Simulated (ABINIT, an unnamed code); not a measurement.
**MgO (P6_3/mmc): bands and cutoff in G0W0 with ABINIT**

Wanted: a converged G0W0 gap of MgO (P6_3/mmc), or an estimate of the limit.

Method: LDA and many-body steps on it, plane waves, in ABINIT 10.8.3.

Report form: the programs' logs are mostly left out.

### 1. Starting point

Symmetry: P6_3/mmc, No. 194, hexagonal system. Conventional cell: a = 3.486 Å, b = 3.486 Å, c = 4.178 Å, α = 90.00°, β = 90.00°, γ = 120.00°. Mg has 5 O at 2.01 to 2.09 Å nearest. Nearest to O lie 5 Mg at 2.01 to 2.09 Å. Farther neighbours and most contacts between anions are not listed.

As a file:

```cif
data_structure
_symmetry_space_group_name_H-M 'P6_3/mmc'
_symmetry_Int_Tables_number 194
_cell_length_a 3.4864
_cell_length_b 3.4864
_cell_length_c 4.1780
_cell_angle_alpha 90.000
_cell_angle_beta 90.000
_cell_angle_gamma 120.000
_cell_volume 43.98
loop_
_atom_site_label
_atom_site_type_symbol
_atom_site_symmetry_multiplicity
_atom_site_Wyckoff_symbol
_atom_site_fract_x
_atom_site_fract_y
_atom_site_fract_z
_atom_site_occupancy
Mg1 Mg 2 c 0.66667 0.33333 0.75000 1
O1 O 2 d 0.66667 0.33333 0.25000 1
```

The cell and positions are those that the Materials Project relaxed with its own functionals (PBE, PBE+U or r2SCAN), kept fixed. This is not the form that MgO usually takes at ambient conditions.

### 2. Empty states on the mesh, 3×3×4 mesh, 95 bands

This step: ABINIT 10.8.3; DFT, LDA, plane waves, norm-conserving pseudopotentials.

The sums over transitions need many empty states on a uniform mesh; this step solves for them.

The input, run.abi:

```
acell 3*1.0 Angstrom
rprim 
  3.486377862706 0.000000000024 0.000000000000
  -1.743188931373 3.019291796283 0.000000000000
  0.000000000000 0.000000000000 4.178041220000
ntypat 2
znucl 12 8
natom 4
typat 1 1 2 2
xred 
  0.666666666667 0.333333333333 0.750000000000
  0.333333333333 0.666666666667 0.250000000000
  0.666666666667 0.333333333333 0.250000000000
  0.333333333333 0.666666666667 0.750000000000
pp_dirpath "pseudos"
pseudos "Mg.upf, O.upf"
ecut 38
ngkpt 3 3 4
nshiftk 1
shiftk 0 0 0
kptopt 1
chksymbreak 0
irdden 1
istwfk *1
nband 95
prtvol 0
optdriver 6
gwr_task "HDIAGO"
paral_kgb 0
occopt 1
indata_prefix "in"
outdata_prefix "out"
tmpdata_prefix "tmp"
```

Run with:

```
$ OMP_NUM_THREADS=1 mpirun -n 4 abinit run.abi > log
```

Elapsed: 80 s, on 4 MPI ranks of Arm Neoverse V1, shared host; peak memory 2.6 GiB; 5.3 min of CPU time.

Numbers from this step:

```yaml
gap: 3.366 eV
k_of_the_valence_top: 0, 0, 0
k_of_the_conduction_bottom: 0, 0, 0
least_direct_gap: 3.366 eV
k_points_computed: 9
lowest_point_of_the_top_converged_band_above_the_valence_top: 69.3419 eV
```

On this mesh the gap is 3.366 eV.

The density comes from a self-consistent run that is not shown.

### 3. Screening, 3×3×4 mesh, 24 bands, screening to 62.6 eV

The RPA dielectric matrix is built and inverted for each q.

This step: RPA screening on LDA, plane waves, norm-conserving pseudopotentials.

run.abi, as its differences from that of step 2:

```diff
@@ -22,10 +22,11 @@
 chksymbreak 0
-irdden 1
 istwfk *1
-nband 95
-prtvol 0
-optdriver 6
-gwr_task "HDIAGO"
-paral_kgb 0
 occopt 1
+irdwfk 1
+optdriver 3
+nband 24
+ecuteps 2.3
+inclvkb 2
+awtr 1
+symchi 1
 indata_prefix "in"
```

Elapsed: 3.8 s, on 4 MPI ranks; peak memory 0.53 GiB; 15 s of CPU time.

Numbers from this step:

| Item | Value |
| --- | --- |
| ε∞ with local fields, on this mesh, along the program's q direction | 2.883 |
| the same without local fields | 2.976 |
| plasma frequency | 31.67 eV |
| plane waves in the screening matrix | 53 |

Local fields lower ε∞ by 3 %. On a Γ-centred mesh this coarse the value itself is usually too large, while a short band sum pulls it down.

### 4. 24 bands, 62.6 eV

The self-energy is evaluated for the states that the input lists, and the levels follow from it, in one-shot runs by the linearised quasiparticle equation.

This step: G0W0 on LDA, plane waves, norm-conserving pseudopotentials.

run.abi, as its differences from that of step 3:

```diff
@@ -25,8 +25,15 @@
 irdwfk 1
-optdriver 3
+optdriver 4
 nband 24
+gwcalctyp 0
+ecutsigx 38
+symsigma 1
+nkptgw 1
+kptgw 
+  0.0000000000 0.0000000000 0.0000000000
+bdgw 
+  14 18
 ecuteps 2.3
-inclvkb 2
-awtr 1
-symchi 1
+irdscr 1
+ppmodel 1
 indata_prefix "in"
```

It took 2.4 s on 4 MPI ranks; peak memory 0.14 GiB.

This step gave:

```
G0W0 gap on the points computed              : 5.992 eV
starting gap on the mesh                     : 3.366 eV
k of the valence top                         : 0, 0, 0
k of the conduction bottom                   : 0, 0, 0
Z at the valence top                         : 0.794
Z at the conduction bottom                   : 0.86
least direct G0W0 gap on the computed points : 5.992 eV
```

The gap on the mesh goes from 3.37 eV to 5.99 eV, a correction of +2.63 eV.

### 5. Screening, 3×3×4 mesh, 45 bands, screening to 114.3 eV

This step: RPA screening on LDA, plane waves, norm-conserving pseudopotentials.

run.abi, as its differences from that of step 4:

```diff
@@ -25,15 +25,8 @@
 irdwfk 1
-optdriver 4
-nband 24
-gwcalctyp 0
-ecutsigx 38
-symsigma 1
-nkptgw 1
-kptgw 
-  0.0000000000 0.0000000000 0.0000000000
-bdgw 
-  14 18
-ecuteps 2.3
-irdscr 1
-ppmodel 1
+optdriver 3
+nband 45
+ecuteps 4.2
+inclvkb 2
+awtr 1
+symchi 1
 indata_prefix "in"
```

It took 9.5 s on 4 MPI ranks; peak memory 0.58 GiB; 38 s of CPU time.

This step gave:

| Quantity | Value |
| --- | --- |
| ε∞ with local fields, on this mesh, along the program's q direction | 2.981 |
| the same without local fields | 3.188 |
| plasma frequency | 31.67 eV |
| plane waves in the screening matrix | 109 |

### 6. 45 bands, 114.3 eV

This step: G0W0 on LDA, plane waves, norm-conserving pseudopotentials.

run.abi, as its differences from that of step 5:

```diff
@@ -25,8 +25,15 @@
 irdwfk 1
-optdriver 3
+optdriver 4
 nband 45
+gwcalctyp 0
+ecutsigx 38
+symsigma 1
+nkptgw 1
+kptgw 
+  0.0000000000 0.0000000000 0.0000000000
+bdgw 
+  14 18
 ecuteps 4.2
-inclvkb 2
-awtr 1
-symchi 1
+irdscr 1
+ppmodel 1
 indata_prefix "in"
```

It took 2.7 s on 4 MPI ranks; peak memory 0.15 GiB; 11 s of CPU time.

This step gave:

```yaml
g0w0_gap_on_the_points_computed: 5.529 eV
starting_gap_on_the_mesh: 3.366 eV
k_of_the_valence_top: 0, 0, 0
k_of_the_conduction_bottom: 0, 0, 0
z_at_the_valence_top: 0.804
z_at_the_conduction_bottom: 0.859
least_direct_g0w0_gap_on_the_computed_points: 5.529 eV
```

Against G0W0 in ABINIT (3×3×4 mesh, 24 bands, screening to 62.6 eV, Godby-Needs plasmon pole), the gap moves by −0.463 eV.

### 7. Screening, 3×3×4 mesh, 87 bands, screening to 176.9 eV

This step: RPA screening on LDA, plane waves, norm-conserving pseudopotentials.

run.abi, as its differences from that of step 6:

```diff
@@ -25,15 +25,8 @@
 irdwfk 1
-optdriver 4
-nband 45
-gwcalctyp 0
-ecutsigx 38
-symsigma 1
-nkptgw 1
-kptgw 
-  0.0000000000 0.0000000000 0.0000000000
-bdgw 
-  14 18
-ecuteps 4.2
-irdscr 1
-ppmodel 1
+optdriver 3
+nband 87
+ecuteps 6.5
+inclvkb 2
+awtr 1
+symchi 1
 indata_prefix "in"
```

Run time: 21 s. Hardware: 4 MPI ranks; peak memory 0.73 GiB.

Numbers from this step:

* ε∞ with local fields, on this mesh, along the program's q direction: 2.987
* the same without local fields: 3.227
* plasma frequency: 31.67 eV
* plane waves in the screening matrix: 225

### 8. 87 bands, 176.9 eV

This step: G0W0 on LDA, plane waves, norm-conserving pseudopotentials.

run.abi, as its differences from that of step 7:

```diff
@@ -25,8 +25,15 @@
 irdwfk 1
-optdriver 3
+optdriver 4
 nband 87
+gwcalctyp 0
+ecutsigx 38
+symsigma 1
+nkptgw 1
+kptgw 
+  0.0000000000 0.0000000000 0.0000000000
+bdgw 
+  14 18
 ecuteps 6.5
-inclvkb 2
-awtr 1
-symchi 1
+irdscr 1
+ppmodel 1
 indata_prefix "in"
```

Run time: 4.8 s. Hardware: 4 MPI ranks; peak memory 0.58 GiB.

Numbers from this step:

```
G0W0 gap on the points computed              : 5.589 eV
starting gap on the mesh                     : 3.366 eV
k of the valence top                         : 0, 0, 0
k of the conduction bottom                   : 0, 0, 0
least direct G0W0 gap on the computed points : 5.589 eV
```

Against G0W0 in ABINIT (3×3×4 mesh, 45 bands, screening to 114.3 eV, Godby-Needs plasmon pole), the gap moves by +0.060 eV.

### 9. Side by side

Times are wall times on 4 MPI ranks of Arm Neoverse V1, shared host, good to a factor of about two. A run's time includes the screening step that it read.

```tsv
run	mesh	bands	screening cutoff (eV)	DFT gap (eV)	gap on the mesh (eV)	direct (eV)	ε∞ used	time
24 bands, 62.6 eV	3×3×4	24	62.6	3.366	5.992	5.992	2.88	6.2 s
45 bands, 114.3 eV	3×3×4	45	114.3	3.366	5.529	5.529	2.98	12 s
87 bands, 176.9 eV	3×3×4	87	176.9	3.366	5.589	5.589	2.99	26 s
```

### 10. Summary of results

```yaml
24_bands_62p6_ev: 5.992 eV
45_bands_114p3_ev: 5.529 eV
87_bands_176p9_ev: 5.589 eV
known_limits: not at the basis limit; coarse k mesh
```

From the first rung to the last the gap moves by −0.40 eV for 4.2 times the time. The gap turns back along the series, so no limit is drawn from it. In the G0W0 runs levels were corrected at 1 k point alone, so a gap called «on the mesh» is the least over those, and an edge elsewhere would be missed. The 3×3×4 mesh is coarse for this cell, which bears on the long-range parts of exchange and screening.

[Paths, hosts, dates, memory and timing lines, banners, echoed tables and standing remarks are left out of the program output.]

[Logs are printed without paths, hosts, clocks, repeated set-up lines and the standing remarks that a program may print on its own settings, such as how far it seeks lower states.]

[Runs of the session that timed out or met a known fault of the program may be left out.]

[Hosts, paths, dates, database ids (printed as entryN), source tags and the programs' standing remarks are cut or masked in the printed files.]

[G0W0 gaps are taken among the corrected bands and points alone; a level outside them can change the order at an edge.]

[Where the unnamed code stands beside ABINIT at settings called matched, ABINIT's density can come from a denser mesh and the files from another edition; pairs whose starting gaps differed by over 0.03 eV were left out, so agreement reads better than it is.]
